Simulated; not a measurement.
# ZnS (F-43m) under biaxial strain in the (001) plane

Aim: how do the optical modes of ZnS (F-43m) shift and split under this strain?

Method: DFT PBE, scalar-relativistic, plane waves, PAW; PAW set soft_1.

The database entry behind the starting cell differs from later determinations by our own check (about 0.1 % short), so it need not match the best structure at ambient conditions.

### 1. The starting structure

The structure is cubic, space group F-43m (No. 216). Conventional cell: a = 5.404 Å, b = 5.404 Å, c = 5.404 Å, α = 90.00°, β = 90.00°, γ = 90.00°. Nearest to S lie 4 Zn at 2.34 Å. Nearest to Zn lie 4 S at 2.34 Å. Farther neighbours and most contacts between anions are not listed.

### 2. Bringing the structure to rest

The cell and atoms are relaxed, since residual forces and stress would shift the frequencies.

input.yaml reads:

```yaml
crystal:
  lattice:
    - [0.0, 2.702, 2.702]
    - [2.702, 0.0, 2.702]
    - [2.702, 2.702, 0.0]
  atoms:
    - { symbol: S, position: [0.0, 0.0, 0.0] }
    - { symbol: Zn, position: [0.75, 0.75, 0.75] }
kpoints:
  mp_grid: { grid: [10, 10, 10] }
hamiltonian:
  xc: pbe
  pseudopotentials: { kind: paw, paw: { folder: soft_1 } }
scf:
  occupations: { method: gaussian, width: 0.02 }
output:
  forces: true
  stress: true
  eigenvalues: true
  write_density: true
  write_potential: true
  elf: true
  volumetric_format: npy
relax:
  adjacent_minimum: "off"
  f_tol: 0.005
  max_steps: 80
  cell: { stress_tol: 0.05 }
```

Command:

```sh
$ dft run input.yaml --threads 4 --pin off --max-ram 10240MiB --backend cpu --events-out ev --progress --plain --runs-dir out
```

Numbers of over 12 decimals in the logs are rounded to 6 here.

Output:

```text
Engine: dft, aarch64-unknown-linux-gnu
Pseudopotentials: kind: paw
Pseudopotential: S, paw, valence charge 6, recommended cutoff 420 eV (normal), soft_1/S.paw
Pseudopotential: Zn, paw, valence charge 12, recommended cutoff 420 eV (normal), soft_1/Zn.paw
Functional definition: PBE
  parameter kappa = 0.804
  parameter beta = 0.066725
  exchange = pbe_x(kappa = kappa, mu = beta*pi^2/3)
  correlation = pbe_c(beta = beta)
Crystal: 2 atoms, lattice volume = 39.454 Å³
Basis set: ecut = 420 eV, 749 PW (Γ), exchange–correlation on 54×54×54 points (8 copies of the dense FFT grid, shifted against one another)
Bands: 13, of which v1, the nominal top of the filled ones, is band 9 counted from 1 (8 counted from 0)
Symmetry: 24 space group operations
Space group: F-43m (ITA 216), of the structure as read, at distance tolerance 3.4e-5 Å
k-points: 47 of 1000 (time reversal used)
Non-local potential: S, projectors of the file, l = 0: 2, l = 1: 2, l = 2: 1
Non-local potential: Zn, projectors of the file, l = 0: 2, l = 1: 2, l = 2: 3, l = 3: 1
PAW form: soft (Blöchl's): semilocal exchange-correlation on the pseudo side does not see the compensation charge
PAW one-centre angular grid: S, 110 points (default); XC on 64 Gauss nodes
PAW one-centre angular grid: Zn, 590 points (default); XC on 64 Gauss nodes
Initial density: superposition of atomic densities (chi_scale 0.1, normalization cell, long waves kept (reshape's long-wave potential 0.00 eV rms))
Initial wavefunctions: pseudopotential atomic-orbital guess
Functional: x = pbe(κ = 0.804, μ = 0.219515), c = pbe(β = 0.066725)
SCF iter   1: F=—  HF=-4222.825618 eV  |F-HF|=—  |Δ(HF+E_count)|=         —  Δρ=4.13e-2  dr2=4.11e-1  ethr=3.10e-3  ⟨swp⟩=6.6  Hψ=4502  notcnv=0
preconditioner: auto → none  [insulator: Δε(μ)=2.308 eV  Ē_g=12.551 eV  σ=0.020 eV  W_gap=1.00  n_scr=14 (ndim 8)  ℏωp=25.1 eV  f_vac=0.000  D(μ)=0.00/eV (n_scr^D=0)  ε∞_Penn≈5.0]
SCF iter   2: F=—  HF=-4222.742907 eV  |F-HF|=—  |Δ(HF+E_count)|=   8.27e-2  Δρ=1.44e-2  dr2=4.56e-2  ethr=2.28e-3  ⟨swp⟩=2.0  Hψ=1550  notcnv=0
SCF iter   3: F=—  HF=-4222.735352 eV  |F-HF|=—  |Δ(HF+E_count)|=   7.56e-3  Δρ=1.05e-2  dr2=2.12e-2  ethr=2.53e-4  ⟨swp⟩=2.0  Hψ=1177  notcnv=0
SCF iter   4: F=—  HF=-4222.731844 eV  |F-HF|=—  |Δ(HF+E_count)|=   3.51e-3  Δρ=2.45e-3  dr2=1.69e-3  ethr=1.18e-4  ⟨swp⟩=2.0  Hψ=1551  notcnv=0
SCF iter   5: F=—  HF=-4222.731794 eV  |F-HF|=—  |Δ(HF+E_count)|=   4.96e-5  Δρ=6.35e-4  dr2=9.03e-5  ethr=9.39e-6  ⟨swp⟩=2.3  Hψ=1119  notcnv=0
SCF iter   6: F=—  HF=-4222.731832 eV  |F-HF|=—  |Δ(HF+E_count)|=   3.76e-5  Δρ=9.53e-5  dr2=1.61e-6  ethr=5.01e-7  ⟨swp⟩=2.7  Hψ=1063  notcnv=0
SCF iter   7: F=-4222.731832 eV  HF=-4222.731832 eV  |F-HF|=2.85e-8  |Δ(HF+E_count)|=   3.08e-7  Δρ=1.07e-5  dr2=2.98e-8  ethr=5.56e-10  ⟨swp⟩=8.9  Hψ=5369  notcnv=0
SCF 1 converged in 7 iterations: F = -4222.731832 eV  dr2 = 2.98e-8
  greatest PAW one-centre occupation: 0.983 electrons in one spin orbital (limit 2), on the Zn atom at site 1 (counted from 0), in its partial waves of l = 2
relax step   1: F+E_penalty+E_count = -4222.73183232 eV  Δ(F+E_penalty+E_count) = +0.000e0 eV  max|allowed force component| = 1.850e-16 eV/Å  Δτ_max = 0.0000 Å  P = +1.602 GPa  Ω = 39.454 Å³  (7 SCF iters, dr2 threshold 1.00e-7 eV, accepted)
Crystal: 2 atoms, lattice volume = 39.945 Å³
Initial density: handed on by an earlier stage of this run
Initial wavefunctions: those handed on with the density
iter 1 solved again at ethr=9.39e-7 eV; its pass at ethr=3.10e-3 eV (dr2=1.69e-4 eV) is discarded
SCF iter   1: F=—  HF=-4222.735092 eV  |F-HF|=—  |Δ(HF+E_count)|=         —  Δρ=4.80e-4  dr2=1.02e-4  ethr=9.39e-7  ⟨swp⟩=3.4  Hψ=5120  notcnv=0
preconditioner: auto → none  [insulator: Δε(μ)=2.052 eV  Ē_g=12.142 eV  σ=0.020 eV  W_gap=1.00  n_scr=14 (ndim 8)  ℏωp=24.9 eV  f_vac=0.027  D(μ)=0.00/eV (n_scr^D=0)  ε∞_Penn≈5.2]
SCF iter   2: F=—  HF=-4222.735077 eV  |F-HF|=—  |Δ(HF+E_count)|=   1.56e-5  Δρ=2.03e-4  dr2=1.83e-5  ethr=5.65e-7  ⟨swp⟩=2.8  Hψ=1009  notcnv=0
SCF iter   3: F=—  HF=-4222.735077 eV  |F-HF|=—  |Δ(HF+E_count)|=   3.79e-7  Δρ=1.57e-4  dr2=5.25e-6  ethr=1.01e-7  ⟨swp⟩=2.0  Hψ=986  notcnv=0
SCF iter   4: F=-4222.735077 eV  HF=-4222.735077 eV  |F-HF|=3.34e-8  |Δ(HF+E_count)|=   4.58e-7  Δρ=2.48e-5  dr2=1.93e-7  ethr=1.11e-9  ⟨swp⟩=8.5  Hψ=4762  notcnv=0
SCF 2 converged in 4 iterations: F = -4222.735077 eV  dr2 = 1.93e-7
relax step   2: F+E_penalty+E_count = -4222.73507662 eV  Δ(F+E_penalty+E_count) = -3.244e-3 eV  max|allowed force component| = 6.014e-17 eV/Å  Δτ_max = 0.0000 Å  P = +0.679 GPa  Ω = 39.945 Å³  energy of the carried Pulay correction = -2.358e-4 eV  (4 SCF iters, dr2 threshold 2.00e-7 eV, accepted)
Crystal: 2 atoms, lattice volume = 40.314 Å³
iter 1 solved again at ethr=5.32e-7 eV; its pass at ethr=3.10e-3 eV (dr2=9.57e-5 eV) is discarded
SCF iter   1: F=—  HF=-4222.735716 eV  |F-HF|=—  |Δ(HF+E_count)|=         —  Δρ=3.48e-4  dr2=5.82e-5  ethr=5.32e-7  ⟨swp⟩=3.3  Hψ=5070  notcnv=0
preconditioner: auto → none  [insulator: Δε(μ)=2.012 eV  Ē_g=12.098 eV  σ=0.020 eV  W_gap=1.00  n_scr=14 (ndim 8)  ℏωp=24.8 eV  f_vac=0.028  D(μ)=0.00/eV (n_scr^D=0)  ε∞_Penn≈5.2]
SCF iter   2: F=—  HF=-4222.735708 eV  |F-HF|=—  |Δ(HF+E_count)|=   7.54e-6  Δρ=1.45e-4  dr2=9.40e-6  ethr=3.24e-7  ⟨swp⟩=2.8  Hψ=992  notcnv=0
SCF iter   3: F=—  HF=-4222.735710 eV  |F-HF|=—  |Δ(HF+E_count)|=   1.60e-6  Δρ=1.18e-4  dr2=3.20e-6  ethr=5.22e-8  ⟨swp⟩=2.0  Hψ=987  notcnv=0
SCF iter   4: F=-4222.735710 eV  HF=-4222.735710 eV  |F-HF|=5.82e-8  |Δ(HF+E_count)|=   4.08e-7  Δρ=2.20e-5  dr2=1.37e-7  ethr=1.11e-9  ⟨swp⟩=7.5  Hψ=4389  notcnv=0
SCF 3 converged in 4 iterations: F = -4222.735710 eV  dr2 = 1.37e-7
  greatest PAW one-centre occupation: 0.984 electrons in one spin orbital (limit 2), on the Zn atom at site 1 (counted from 0), in its partial waves of l = 2
relax step   3: F+E_penalty+E_count = -4222.73570950 eV  Δ(F+E_penalty+E_count) = -6.329e-4 eV  max|allowed force component| = 6.939e-17 eV/Å  Δτ_max = 0.0000 Å  P = +0.026 GPa  Ω = 40.314 Å³  energy of the carried Pulay correction = -4.098e-4 eV  (4 SCF iters, dr2 threshold 2.00e-7 eV, accepted)
Initial wavefunctions: pseudopotential atomic-orbital guess (no wavefunctions were taken with the density)
iter 1 solved again at ethr=2.92e-7 eV; its pass at ethr=3.10e-3 eV (dr2=5.25e-5 eV) is discarded
SCF iter   1: F=—  HF=-4222.735793 eV  |F-HF|=—  |Δ(HF+E_count)|=         —  Δρ=1.71e-4  dr2=5.55e-7  ethr=2.92e-7  ⟨swp⟩=3.2  Hψ=6361  notcnv=0
preconditioner: auto → none  [insulator: Δε(μ)=2.013 eV  Ē_g=12.097 eV  σ=0.020 eV  W_gap=1.00  n_scr=14 (ndim 8)  ℏωp=24.8 eV  f_vac=0.027  D(μ)=0.00/eV (n_scr^D=0)  ε∞_Penn≈5.2]
SCF iter   2: F=—  HF=-4222.736038 eV  |F-HF|=—  |Δ(HF+E_count)|=   2.45e-4  Δρ=1.23e-4  dr2=1.59e-6  ethr=3.08e-9  ⟨swp⟩=2.1  Hψ=1043  notcnv=0
SCF iter   3: F=—  HF=-4222.736107 eV  |F-HF|=—  |Δ(HF+E_count)|=   6.96e-5  Δρ=4.04e-5  dr2=2.52e-7  ethr=3.08e-9  ⟨swp⟩=2.0  Hψ=992  notcnv=0
SCF iter   4: F=—  HF=-4222.736118 eV  |F-HF|=—  |Δ(HF+E_count)|=   1.08e-5  Δρ=4.91e-6  dr2=2.75e-9  ethr=1.40e-9  ⟨swp⟩=2.0  Hψ=987  notcnv=0
SCF iter   5: F=—  HF=-4222.736118 eV  |F-HF|=—  |Δ(HF+E_count)|=   1.37e-7  Δρ=6.56e-7  dr2=8.64e-11  ethr=1.53e-11  ⟨swp⟩=2.3  Hψ=1007  notcnv=0
SCF iter   6: F=-4222.736118 eV  HF=-4222.736118 eV  |F-HF|=7.64e-11  |Δ(HF+E_count)|=   1.58e-9  Δρ=1.38e-7  dr2=5.80e-12  ethr=1.00e-12  ⟨swp⟩=6.7  Hψ=2958  notcnv=0
SCF 4 converged in 6 iterations: F = -4222.736118 eV  dr2 = 5.80e-12
relax step   4: F+E_penalty+E_count = -4222.73611822 eV  Δ(F+E_penalty+E_count) = -4.087e-4 eV  max|allowed force component| = 8.789e-17 eV/Å  Δτ_max = 0.0000 Å  P = +0.026 GPa  Ω = 40.314 Å³  stress off target by 2.62e-2 GPa  SCF on the basis re-selected at this cell (its energy is not comparable with the rows above)  (6 SCF iters)
basis re-selected at this cell: Δ(F+E_penalty+E_count) = -4.087e-4 eV, ΔP = +0.000 GPa vs the last step (what re-selecting the basis moved, of the pressure what is left beyond the Pulay correction that the steps carried, after the strain that the cell walked since its last selection, with what the two solves' SCF thresholds leave and, on support functions, any second-order correction that the steps lacked; it is no m [...]
SCF converged after 6 iterations
Free energy (F): -4222.736118 eV
Harris-Foulkes:  -4222.736118 eV  (|F-HF|=7.64e-11)
Internal energy: -4222.736118 eV  (E = F + TS)
E sigma→0 (E₀):  -4222.736118 eV
Fermi energy:    6.500686 eV
--- Per-component energies (eV) ---
  E_band       = 1.082225
  E_kinetic    = 252.608117
  E_local      = -2281.413986  (includes V_loc(G=0)·N_el)
  E_nonlocal   = 854.871138
  E_hartree    = 869.247165
  E_xc         = -167.104261
  E_vxc        = -133.394453  (∫ρ·V_xc dr)
  E_paw        = -2506.541184  (= ΣΔE_a)
  E_vpaw       = -430.082672  (= ΣTr[D̂ρ^β])
  E_aug_tail   = -0.000270  (compensation charges beyond the density's cutoff)
  E_ewald      = -1244.402838
  E_smearing   = -0.000000  (= −TS)
  E_closure    = 0.000000  (closes the sum)
  Σ components = -4222.736118   (vs F -4222.736118, Δ=0.00e0)
--- Forces (eV/Å), atoms counted from 1 ---
  atom   1  S     -0.00000000     0.00000000     0.00000000
  atom   2  Zn     0.00000000    -0.00000000    -0.00000000
  max |Σ_I F_I| component: 3.70e-17 eV/Å
--- Stress (GPa, compression-positive) ---
        0.026165      -0.000000      -0.000000
       -0.000000       0.026165       0.000000
       -0.000000       0.000000       0.026165
  P = ⅓ Tr σ = 0.0262 GPa (0.262 kbar)
--- Band table (eV; the first three rows and the last of 47) ---
  k-point 0: bands = [... 5 lower, -0.2870, 5.4943, 5.4943, 5.4943, 7.5069, 11.8780, 11.8780, 11.8780]
  k-point 1: bands = [... 5 lower, -0.2883, 4.7120, 5.4007, 5.4007, 8.1198, 11.7806, 12.0427, 12.0427]
  k-point 2: bands = [... 5 lower, -0.2882, 3.3822, 5.1731, 5.1731, 8.7842, 11.9798, 12.3731, 12.3731]
  k-point 46: bands = [... 5 lower, 0.0759, 1.0075, 2.8931, 2.9075, 10.8052, 11.1361, 13.7836, 14.0189]
--- Relaxed structure (3 steps of the walk, 3 accepted, 1 SCFs on fresh bases) ---
  F+E_penalty+E_count = -4222.73611822 eV   max|allowed force component| = 8.789e-17 eV/Å   (the final SCF, on the basis selected at the relaxed cell)
  cell:  # Å, volume = 40.3135 Å³
    - [0, 2.721491, 2.721491]
    - [2.721491, 0, 2.721491]
    - [2.721491, 2.721491, 0]
  atoms:
    - { symbol: S, position: [0, 0, 0] }
    - { symbol: Zn, position: [0.75, 0.75, 0.75] }
```

Elapsed: 3.9 s, on 4 threads of Arm Neoverse V1, shared host; peak memory 0.34 GiB.

Relaxation path:

| step | energy less that of the first step (eV) | largest force component (eV/Å) | pressure (GPa) | volume (Å³) |
| --- | --- | --- | --- | --- |
| 1 | 0.0000 | 0.0000 | 1.60 | 39.45 |
| 2 | -0.0032 | 0.0000 | 0.68 | 39.94 |
| 3 | -0.0039 | 0.0000 | 0.03 | 40.31 |
| 4* | -0.0043 | 0.0000 | 0.03 | 40.31 |

Relaxation steps marked * repeat the geometry before them on a plane-wave basis chosen anew for their cell, so energy and pressure can jump there.

Forces are held to the 24 operations that the run works with; a distortion that breaks them can't arise in this run.

| conventional cell, symmetrised | before | after | change |
| --- | --- | --- | --- |
| a (Å) | 5.404 | 5.443 | +0.7 % |
| b (Å) | 5.404 | 5.443 | +0.7 % |
| c (Å) | 5.404 | 5.443 | +0.7 % |
| volume (Å³/atom) | 19.73 | 20.16 | +2.2 % |

Final coordinates:

```
S Zn
1.0
     0.00000    2.72149    2.72149
     2.72149    0.00000    2.72149
     2.72149    2.72149    0.00000
S Zn
1 1
Direct
  0.00000 0.00000 0.00000
  0.75000 0.75000 0.75000
```

This step gave:

* pressure: 0.02617 GPa
* gap on the k-mesh: 2.013 eV
* volume per atom: 20.16 Å³

ELF in the ac plane of a cell with a along [110], b along [-110] and c along [001] of the cube at fractional y = 0.000, with atoms of S and Zn within 0.2 Å of it. It is the smooth field of the valence electrons, not physical close to the nuclei.

Ten even steps from '_' (0.00) to '@' (0.86), each cell a mean:
```
::**@@##::..::##@@**::==%%%%==....++%%%%--
%%@@%%++..__..++%%@@%%%%%%##--____--##%%%%
%%##++::______::++%%%%%%##==..____..==##%%
++==::__________::==++==--..________..--==
..__________________....________________..
__________________________________________
________......______________........______
____............__________............____
____..............______................__
::::....______....::::::::..______....::::
**++::..______..::++##**==..________::==**
@@@@++::______::**@@@@@@%%--..____..--%%@@
**@@@@==......==@@@@**##@@##::....::##@@##
..**@@##::..--##@@**__::@@@@==..::++@@%%::
```
Columns run along a (7.7 Å), rows up along c (5.4 Å), edges of the conventional cell, whose origin can differ from the input's. Atoms in or near the plane, at fractional coordinates: S at (0.50, 0.00), S at (0.00, 0.00), Zn at (0.75, 0.25), Zn at (0.25, 0.25).

Electrostatic potential energy in the ac plane of a cell with a along [110], b along [-110] and c along [001] of the cube at fractional y = 0.000, with atoms of S and Zn within 0.2 Å of it. With pseudopotentials it is smooth inside the atoms' cores, unlike the true potential.

Ten even steps from '_' (-54 eV) to '@' (11 eV), each cell a mean:
```
----##@@@@@@@@@@##------++%%@@@@@@@@%%==--
==**%%@@@@@@@@@@%%**==++##@@@@@@@@@@@@##++
%%@@@@@@@@@@@@@@@@@@%%%%@@@@@@@@@@@@@@@@%%
@@@@@@@@@@@@@@@@@@@@@@@@@@@@@@@@@@@@@@@@@@
@@@@@@@@@@@@@@@@@@@@@@@@@@@@@@@@@@@@@@@@@@
@@@@@@@@@@@@@@@@@@@@@@@@@@@@@@@@@@@@@@@@@@
@@@@@@@@@@@@@@@@@@@@@@@@@@@@@@@@@@@@@@@@@@
@@@@@@@@@@%%@@@@@@@@@@@@@@@@@@%%%%@@@@@@@@
@@@@@@%%++==++%%@@@@@@@@@@@@**====##@@@@@@
@@@@@@++..__..++@@@@@@@@@@##--____--##@@@@
@@@@%%==______++%%@@@@@@@@##::____::##@@@@
##%%%%**::..::**%%%%####%%%%==....==%%%%##
--==%%%%##**##%%##==----**%%%%****%%%%**--
==--**@@@@@@@@@@**--==--==%%@@@@@@@@%%==--
```
Columns run along a (7.7 Å; values clipped at the 3rd and 97th percentile), rows up along c (5.4 Å), edges of the conventional cell, whose origin can differ from the input's. Atoms in or near the plane, at fractional coordinates: S at (0.50, 0.00), S at (0.00, 0.00), Zn at (0.75, 0.25), Zn at (0.25, 0.25).

Valence density in the ac plane of a cell with a along [110], b along [-110] and c along [001] of the cube at fractional y = 0.000, with atoms of S and Zn within 0.2 Å of it. It is the smooth field of the valence electrons, not physical close to the nuclei.

Values in e/Å³, 8 rows by 16 columns, each cell a mean:
```
 1  1  0  0  0  0  1  1  1  1  0  0  0  0  1  1
 0  0  0  0  0  0  0  0  0  0  0  0  0  0  0  0
 0  0  0  0  0  0  0  0  0  0  0  0  0  0  0  0
 0  0  0  0  0  0  0  0  0  0  0  0  0  0  0  0
 0  0  0  0  1  0  0  0  0  0  0  0  1  0  0  0
 0  0  1 10 16  2  0  0  0  0  1 10 16  2  0  0
 1  0  1  6 10  1  0  1  1  0  1  6 10  1  0  1
 1  1  0  0  0  0  1  1  1  1  0  0  0  0  1  1
```
Columns run along a (7.7 Å), rows up along c (5.4 Å), edges of the conventional cell, whose origin can differ from the input's. Atoms in or near the plane, at fractional coordinates: S at (0.50, 0.00), S at (0.00, 0.00), Zn at (0.75, 0.25), Zn at (0.25, 0.25).

In this step the volume went from 19.73 to 20.16 Å³/atom.

### 3. Tight relaxation

Phonons need small forces and stress, so the relaxation is finished with tight tolerances on 12×12×12 k points.

input.yaml reads:

```yaml
crystal:
  lattice:
    - [0.0, 2.7214907807, 2.7214907807]
    - [2.7214907807, 0.0, 2.7214907807]
    - [2.7214907807, 2.7214907807, 0.0]
  atoms:
    - { symbol: S, position: [0.0, 0.0, 0.0] }
    - { symbol: Zn, position: [0.75, 0.75, 0.75] }
kpoints:
  mp_grid: { grid: [12, 12, 12] }
hamiltonian:
  xc: pbe
  pseudopotentials: { kind: paw, paw: { folder: soft_1 } }
scf:
  occupations: { method: fixed }
output:
  forces: true
  stress: true
  eigenvalues: true
relax:
  adjacent_minimum: "off"
  f_tol: 0.001
  max_steps: 60
  cell: { stress_tol: 0.01 }
```

Output:

```text
[...]
Crystal: 2 atoms, lattice volume = 40.314 Å³
Basis set: ecut = 420 eV, 749 PW (Γ), exchange–correlation on 54×54×54 points (8 copies of the dense FFT grid, shifted against one another)
Bands: 13, of which v1, the nominal top of the filled ones, is band 9 counted from 1 (8 counted from 0)
Symmetry: 24 space group operations
[...]
k-points: 72 of 1728 (time reversal used)
[...]
k-point 71: bands = [... 5 lower, 0.0878, 1.0030, 2.8453, 2.8605, 11.1864, 11.4080, 13.2933, 13.6945]
--- Relaxed structure (3 steps of the walk, 3 accepted, 1 SCFs on fresh bases) ---
[...]
cell:  # Å, volume = 40.3286 Å³
    - [0, 2.721831, 2.721831]
    - [2.721831, 0, 2.721831]
    - [2.721831, 2.721831, 0]
  atoms:
    - { symbol: S, position: [0, 0, 0] }
    - { symbol: Zn, position: [0.75, 0.75, 0.75] }
[key lines of the parts left out:]
SCF converged after 6 iterations
Free energy (F): -4222.736156 eV
Fermi energy:    5.489459 eV
P = ⅓ Tr σ = 0.0001 GPa (0.001 kbar)
```

Elapsed: 5.2 s, on 4 threads; peak memory 0.37 GiB.

Little changed from the start: no atom moved by 0.005 Å and no cell edge by 0.1 %.

Numbers from this step:

| Property | Result |
| --- | --- |
| pressure | 6.32e-5 GPa |
| gap on the k-mesh | 2.011 eV |

The forces vanish by symmetry and the pressure is 0.000 GPa, within the tolerances set. The cell now holds 20.16 Å³/atom.

(Part 1 of 3 ends here.)

[Logs are printed without paths, hosts, clocks, repeated set-up lines and the standing remarks that a program may print on its own settings, such as how far it seeks lower states.]

[Hosts, paths, dates, database ids (printed as entryN), source tags and the programs' standing remarks are cut or masked in the printed files.]
